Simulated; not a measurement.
# CdSe (Cadmoselite): what the settings do to the optical spectrum, part 2 of 2

How far do the settings move the optical read-outs of CdSe (Cadmoselite)? The cell comes from an older database entry, whose edges can differ from later determinations, mostly by under a per cent.

DFT, PBE, plane-wave PAW, default files, scalar-relativistic, independent-particle optical response without local fields.

So far, electronic dielectric constant ε∞, mean over x, y and z (by symmetry where fewer were run): step 2 (spectrum) 7.84.

The database entry behind the starting cell differs from later determinations by our own check (inner coordinate of an old entry), so it need not match the best structure at ambient conditions.

## (6) Scissors of 1.6 eV

A scissors shift moves all empty bands up rigidly, as a cheap stand-in for the quasiparticle correction.

Input file input.yaml:

```yaml
crystal:
  lattice:
    - [4.3, 0.0, 0.0]
    - [-2.15, 3.7239092363, 0.0]
    - [0.0, 0.0, 7.02]
  atoms:
    - { symbol: Cd, position: [0.6666666667, 0.3333333333, 0.5] }
    - { symbol: Cd, position: [0.3333333333, 0.6666666667, 0.0] }
    - { symbol: Se, position: [0.6666666667, 0.3333333333, 0.885] }
    - { symbol: Se, position: [0.3333333333, 0.6666666667, 0.385] }
kpoints:
  mp_grid: { grid: [7, 7, 4] }
scf:
  occupations: { method: fixed }
hamiltonian:
  xc: pbe
  pseudopotentials: { kind: paw }
output:
  optics:
    e_range: [0, 14]
    de: 0.05
    sigma: 0.1
    scissors: 1.6
    nscf_kmesh: { grid: [6, 6, 3] }
    bands: { spectra_wanted_up_to: 14 }
```

Command:

```bash
$ dft run input.yaml --threads 4 --pin off --max-ram 8192MiB --backend cpu --events-out ev --progress --plain --runs-dir out
```

Numbers of over 12 decimals in the logs are rounded to 6 here.

The program printed:

```text
[...]
Crystal: 4 atoms, lattice volume = 112.410 Å³
Basis set: ecut = 420 eV, 2189 PW (Γ)
Bands: 44, of which v1, the nominal top of the filled ones, is band 36 counted from 1 (35 counted from 0)
[...]
k-points: 24 of 196 (time reversal used)
[...]
SCF 1 converged in 10 iterations: F = -27449.510793 eV  dr2 = 3.93e-12
[...]
SCF converged after 10 iterations
Free energy (F): -27449.510793 eV
[...]
Fermi energy:    7.476934 eV
[...]
(head of the table of spectra)
# eps_inf(xx yy zz) = 5.883489 5.883489 5.847405
# eps_inf_bands = all
# eps_inf_summed_bands(xx yy zz) = 5.733558 5.733558 5.696076
# eps_inf_completed(xx yy zz) = 5.883489 5.883489 5.847405
# k_sum = mesh_cells
# eps2_relative_error = 0.0011
# eps_inf_relative_error = 0.0038
# f_sum_n_eff(xx yy zz) = 22.900641 22.900641 22.797521 of n_electrons = 72.000000
# f_sum_n_eff_momentum_only(xx yy zz) = 17.932071 17.932071 17.821647
# n_bands = 66
# n_bands_set_by = photon_energy
# valid_up_to_ev = 22.715139
# evaluated_top_ev = 127.700000
# all_electron_strengths = true
# band_completion = completed
# lanczos_steps = 9
# wanted_up_to_ev = 14.000000
# change_inside_cells = 0.0016 (estimated)
```

Wall time 45 s (4 threads of Arm Neoverse V2, shared host); peak memory 0.98 GiB; 2.9 min of CPU time.

Numbers from this step:

| Property | Result |
| --- | --- |
| electronic dielectric constant ε∞, mean over x, y and z (by symmetry where fewer were run) | 5.871 |
| absorption onset, first axis (α over 10⁴ cm⁻¹, or the direct gap if that lies higher) | 2.303 eV |
| main peak of Im epsilon, first axis | 7.828 eV |
| photocurrent from vertical transitions in a film 500 nm thick on a perfect mirror (two passes), AM1.5G, no front reflection, all carriers collected | 8.781 mA/cm² |
| least direct gap on the mesh | 2.303 eV |
| bands summed | 66 |
| spectra valid up to | 22.72 eV |
| electrons in the f-sum | 22.90 |

The runs together, line E ∥ x or y. The Im ε, E ∥ x or y by photon energy; read off at these points:

| photon energy (eV) | base run | scissors of 1.6 eV |
| --- | --- | --- |
| 0.500 | 0.00110 | 0 |
| 0.750 | 0.648 | 0 |
| 1.000 | 1.45 | 0 |
| 1.250 | 1.66 | 0 |
| 1.500 | 1.76 | 0 |
| 1.750 | 1.85 | 0 |
| 2.000 | 1.94 | 0 |
| 2.250 | 2.07 | 0.154 |
| 2.500 | 2.29 | 1.25 |
| 2.750 | 2.99 | 1.59 |
| 3.000 | 4.80 | 1.73 |
| 3.250 | 4.67 | 1.82 |
| 3.500 | 4.95 | 1.90 |
| 3.750 | 6.63 | 2.01 |
| 4.000 | 8.24 | 2.18 |
| 4.250 | 7.66 | 2.54 |
| 4.400 | 8.58 | 3.47 |
| 4.500 | 8.26 | 4.55 |
| 4.750 | 7.57 | 4.70 |
| 5.000 | 8.38 | 4.77 |
| 5.100 | 9.26 | 4.95 |
| 5.250 | 7.39 | 5.61 |
| 5.500 | 4.47 | 8.30 |
| 5.750 | 5.72 | 7.54 |
| 6.000 | 8.65 | 8.58 |
| 6.250 | 11.0 | 7.50 |
| 6.500 | 6.84 | 7.97 |
| 6.700 | 7.24 | 9.26 |
| 6.750 | 7.34 | 9.26 |
| 7.000 | 6.89 | 4.91 |
| 7.250 | 6.54 | 4.96 |
| 7.500 | 6.49 | 7.81 |
| 7.750 | 5.34 | 10.5 |
| 7.850 | 4.19 | 11.0 |
| 8.000 | 3.14 | 8.60 |
| 8.250 | 2.76 | 7.06 |
| 8.500 | 2.88 | 7.21 |
| 8.750 | 2.60 | 6.70 |
| 9.000 | 2.36 | 6.75 |
| 9.250 | 2.01 | 6.20 |
| 9.500 | 1.75 | 3.75 |
| 9.750 | 1.45 | 2.81 |
| 10.000 | 1.34 | 2.80 |
| 10.250 | 1.42 | 2.75 |
| 10.500 | 1.47 | 2.48 |
| 10.750 | 1.57 | 2.12 |
| 11.000 | 1.48 | 1.90 |
| 11.250 | 1.31 | 1.55 |
| 11.500 | 1.08 | 1.34 |
| 11.750 | 0.821 | 1.41 |
| 12.000 | 0.741 | 1.45 |
| 12.250 | 0.693 | 1.56 |
| 12.500 | 0.816 | 1.54 |
| 12.750 | 0.911 | 1.35 |
| 13.000 | 0.932 | 1.21 |
| 13.250 | 0.724 | 0.904 |
| 13.500 | 0.692 | 0.761 |
| 13.750 | 0.944 | 0.715 |
| 14.000 | 0.921 | 0.749 |

ε∞ goes from 7.84 to 5.87, the least direct gap goes from 0.703 to 2.30 eV, the onset goes from 0.772 to 2.30 eV and the main peak goes from 6.23 to 7.83 eV, at about the same cost.

## (7) Scissors of 2 eV

input.yaml, as its differences from that of step 6:

```diff
@@ -22,3 +22,3 @@
     sigma: 0.1
-    scissors: 1.6
+    scissors: 2.0
     nscf_kmesh: { grid: [6, 6, 3] }
```

The program printed:

```text
[...]
Crystal: 4 atoms, lattice volume = 112.410 Å³
Basis set: ecut = 420 eV, 2189 PW (Γ)
Bands: 44, of which v1, the nominal top of the filled ones, is band 36 counted from 1 (35 counted from 0)
[...]
k-points: 24 of 196 (time reversal used)
[...]
SCF 1 converged in 10 iterations: F = -27449.510793 eV  dr2 = 3.93e-12
[...]
SCF converged after 10 iterations
Free energy (F): -27449.510793 eV
[...]
Fermi energy:    7.476934 eV
[...]
(head of the table of spectra)
# eps_inf(xx yy zz) = 5.588950 5.588950 5.553421
# eps_inf_bands = all
# eps_inf_summed_bands(xx yy zz) = 5.437134 5.437134 5.400247
# eps_inf_completed(xx yy zz) = 5.588950 5.588950 5.553421
# k_sum = mesh_cells
# eps2_relative_error = 0.0011
# eps_inf_relative_error = 0.0039
# f_sum_n_eff(xx yy zz) = 22.640779 22.640779 22.533621 of n_electrons = 72.000000
# f_sum_n_eff_momentum_only(xx yy zz) = 17.785873 17.785873 17.670336
# n_bands = 65
# n_bands_set_by = photon_energy
# valid_up_to_ev = 22.627612
# evaluated_top_ev = 128.100000
# all_electron_strengths = true
# band_completion = completed
# lanczos_steps = 8
# wanted_up_to_ev = 14.000000
# change_inside_cells = 0.0014 (estimated)
```

The job ended after 43 s (4 threads; peak memory 0.97 GiB; 2.8 min of CPU time).

This step gave:

| Property | Result |
| --- | --- |
| electronic dielectric constant ε∞, mean over x, y and z (by symmetry where fewer were run) | 5.577 |
| absorption onset, first axis (α over 10⁴ cm⁻¹, or the direct gap if that lies higher) | 2.703 eV |
| main peak of Im epsilon, first axis | 8.228 eV |
| photocurrent from vertical transitions in a film 500 nm thick on a perfect mirror (two passes), AM1.5G, no front reflection, all carriers collected | 3.917 mA/cm² |
| least direct gap on the mesh | 2.703 eV |
| bands summed | 65 |
| spectra valid up to | 22.63 eV |
| electrons in the f-sum | 22.64 |

The runs together, line E ∥ x or y. Im ε, E ∥ x or y against photon energy; read off at these points:

| photon energy (eV) | base run | scissors of 2 eV |
| --- | --- | --- |
| 0.500 | 0.00110 | 0 |
| 0.750 | 0.648 | 0 |
| 1.000 | 1.45 | 0 |
| 1.250 | 1.66 | 0 |
| 1.500 | 1.76 | 0 |
| 1.750 | 1.85 | 0 |
| 2.000 | 1.94 | 0 |
| 2.250 | 2.07 | 0 |
| 2.500 | 2.29 | 0.00109 |
| 2.750 | 2.99 | 0.644 |
| 3.000 | 4.80 | 1.45 |
| 3.250 | 4.67 | 1.66 |
| 3.500 | 4.95 | 1.76 |
| 3.750 | 6.63 | 1.85 |
| 4.000 | 8.24 | 1.94 |
| 4.250 | 7.66 | 2.07 |
| 4.400 | 8.58 | 2.18 |
| 4.500 | 8.26 | 2.29 |
| 4.750 | 7.57 | 2.99 |
| 5.000 | 8.38 | 4.80 |
| 5.100 | 9.26 | 4.73 |
| 5.250 | 7.39 | 4.67 |
| 5.500 | 4.47 | 4.95 |
| 5.750 | 5.72 | 6.63 |
| 6.000 | 8.65 | 8.24 |
| 6.250 | 11.0 | 7.66 |
| 6.500 | 6.84 | 8.26 |
| 6.750 | 7.34 | 7.57 |
| 7.000 | 6.89 | 8.38 |
| 7.100 | 6.77 | 9.26 |
| 7.250 | 6.54 | 7.39 |
| 7.500 | 6.49 | 4.47 |
| 7.750 | 5.34 | 5.72 |
| 8.000 | 3.14 | 8.65 |
| 8.250 | 2.76 | 11.0 |
| 8.500 | 2.88 | 6.84 |
| 8.750 | 2.60 | 7.34 |
| 9.000 | 2.36 | 6.89 |
| 9.250 | 2.01 | 6.54 |
| 9.500 | 1.75 | 6.49 |
| 9.750 | 1.45 | 5.34 |
| 10.000 | 1.34 | 3.14 |
| 10.250 | 1.42 | 2.76 |
| 10.500 | 1.47 | 2.88 |
| 10.750 | 1.57 | 2.60 |
| 11.000 | 1.48 | 2.36 |
| 11.250 | 1.31 | 2.01 |
| 11.500 | 1.08 | 1.75 |
| 11.750 | 0.821 | 1.45 |
| 12.000 | 0.741 | 1.34 |
| 12.250 | 0.693 | 1.42 |
| 12.500 | 0.816 | 1.47 |
| 12.750 | 0.911 | 1.57 |
| 13.000 | 0.932 | 1.48 |
| 13.250 | 0.724 | 1.31 |
| 13.500 | 0.692 | 1.08 |
| 13.750 | 0.944 | 0.821 |
| 14.000 | 0.921 | 0.741 |

ε∞ goes from 7.84 to 5.58, the least direct gap goes from 0.703 to 2.70 eV, the onset goes from 0.772 to 2.70 eV and the main peak goes from 6.23 to 8.23 eV, at about the same cost.

## (8) Cost and result

Times are for 4 threads of Arm Neoverse V2, shared host. The series side by side:

| no. | run | least direct gap on the mesh (eV) | absorption onset, first axis (α over 10⁴ cm⁻¹, or the direct gap if that lies higher) (eV) | electronic dielectric constant ε∞, mean over x, y and z (by symmetry where fewer were run) | main peak of Im epsilon, first axis (eV) | time | memory (GiB) |
| --- | --- | --- | --- | --- | --- | --- | --- |
| 1 | spectrum | 0.7026 | 0.7715 | 7.843 | 6.228 | 47 s | 1.00 |
| 2 | scissors of 0.4 eV | 1.103 | 1.125 | 7.152 | 6.628 | 46 s | 1.0 |
| 3 | scissors of 0.8 eV | 1.503 | 1.503 | 6.632 | 7.028 | 44 s | 1.0 |
| 4 | scissors of 1.2 eV | 1.903 | 1.903 | 6.217 | 7.428 | 44 s | 1.00 |
| 5 | scissors of 1.6 eV | 2.303 | 2.303 | 5.871 | 7.828 | 45 s | 0.98 |
| 6 | scissors of 2 eV | 2.703 | 2.703 | 5.577 | 8.228 | 43 s | 0.97 |

## (9) What came out

* electronic dielectric constant ε∞, mean over x, y and z (by symmetry where fewer were run) (independent particles): 7.84
* absorption onset, first axis (α over 10⁴ cm⁻¹, or the direct gap if that lies higher): 0.772 eV
* main peak of Im epsilon, first axis: 6.23 eV
* photocurrent from vertical transitions in a film 500 nm thick on a perfect mirror (two passes), AM1.5G, no front reflection, all carriers collected: 56.2 mA/cm²

What this shows: ε∞ moves most in “scissors of 2 eV” (-29 %), “scissors of 1.6 eV” (-25 %) and “scissors of 1.2 eV” (-21 %). The absorption coefficient passes 10⁴ cm⁻¹ at 0.77 eV, in the infrared, so it absorbs across the visible. Across the runs of step 8 the least direct gap on the mesh runs from 0.703 eV (spectrum) to 2.70 eV (scissors of 2 eV). Excitons and phonon-assisted transitions are missing, and so are local fields; PBE gaps are as a rule too small, which pulls the onset down and ε∞ up. In the base run ε includes the program's bounded estimate of what the bands above those summed add.

[Logs are printed without paths, hosts, clocks, repeated set-up lines and the standing remarks that a program may print on its own settings, such as how far it seeks lower states.]

[Hosts, paths, dates, database ids (printed as entryN), source tags and the programs' standing remarks are cut or masked in the printed files.]
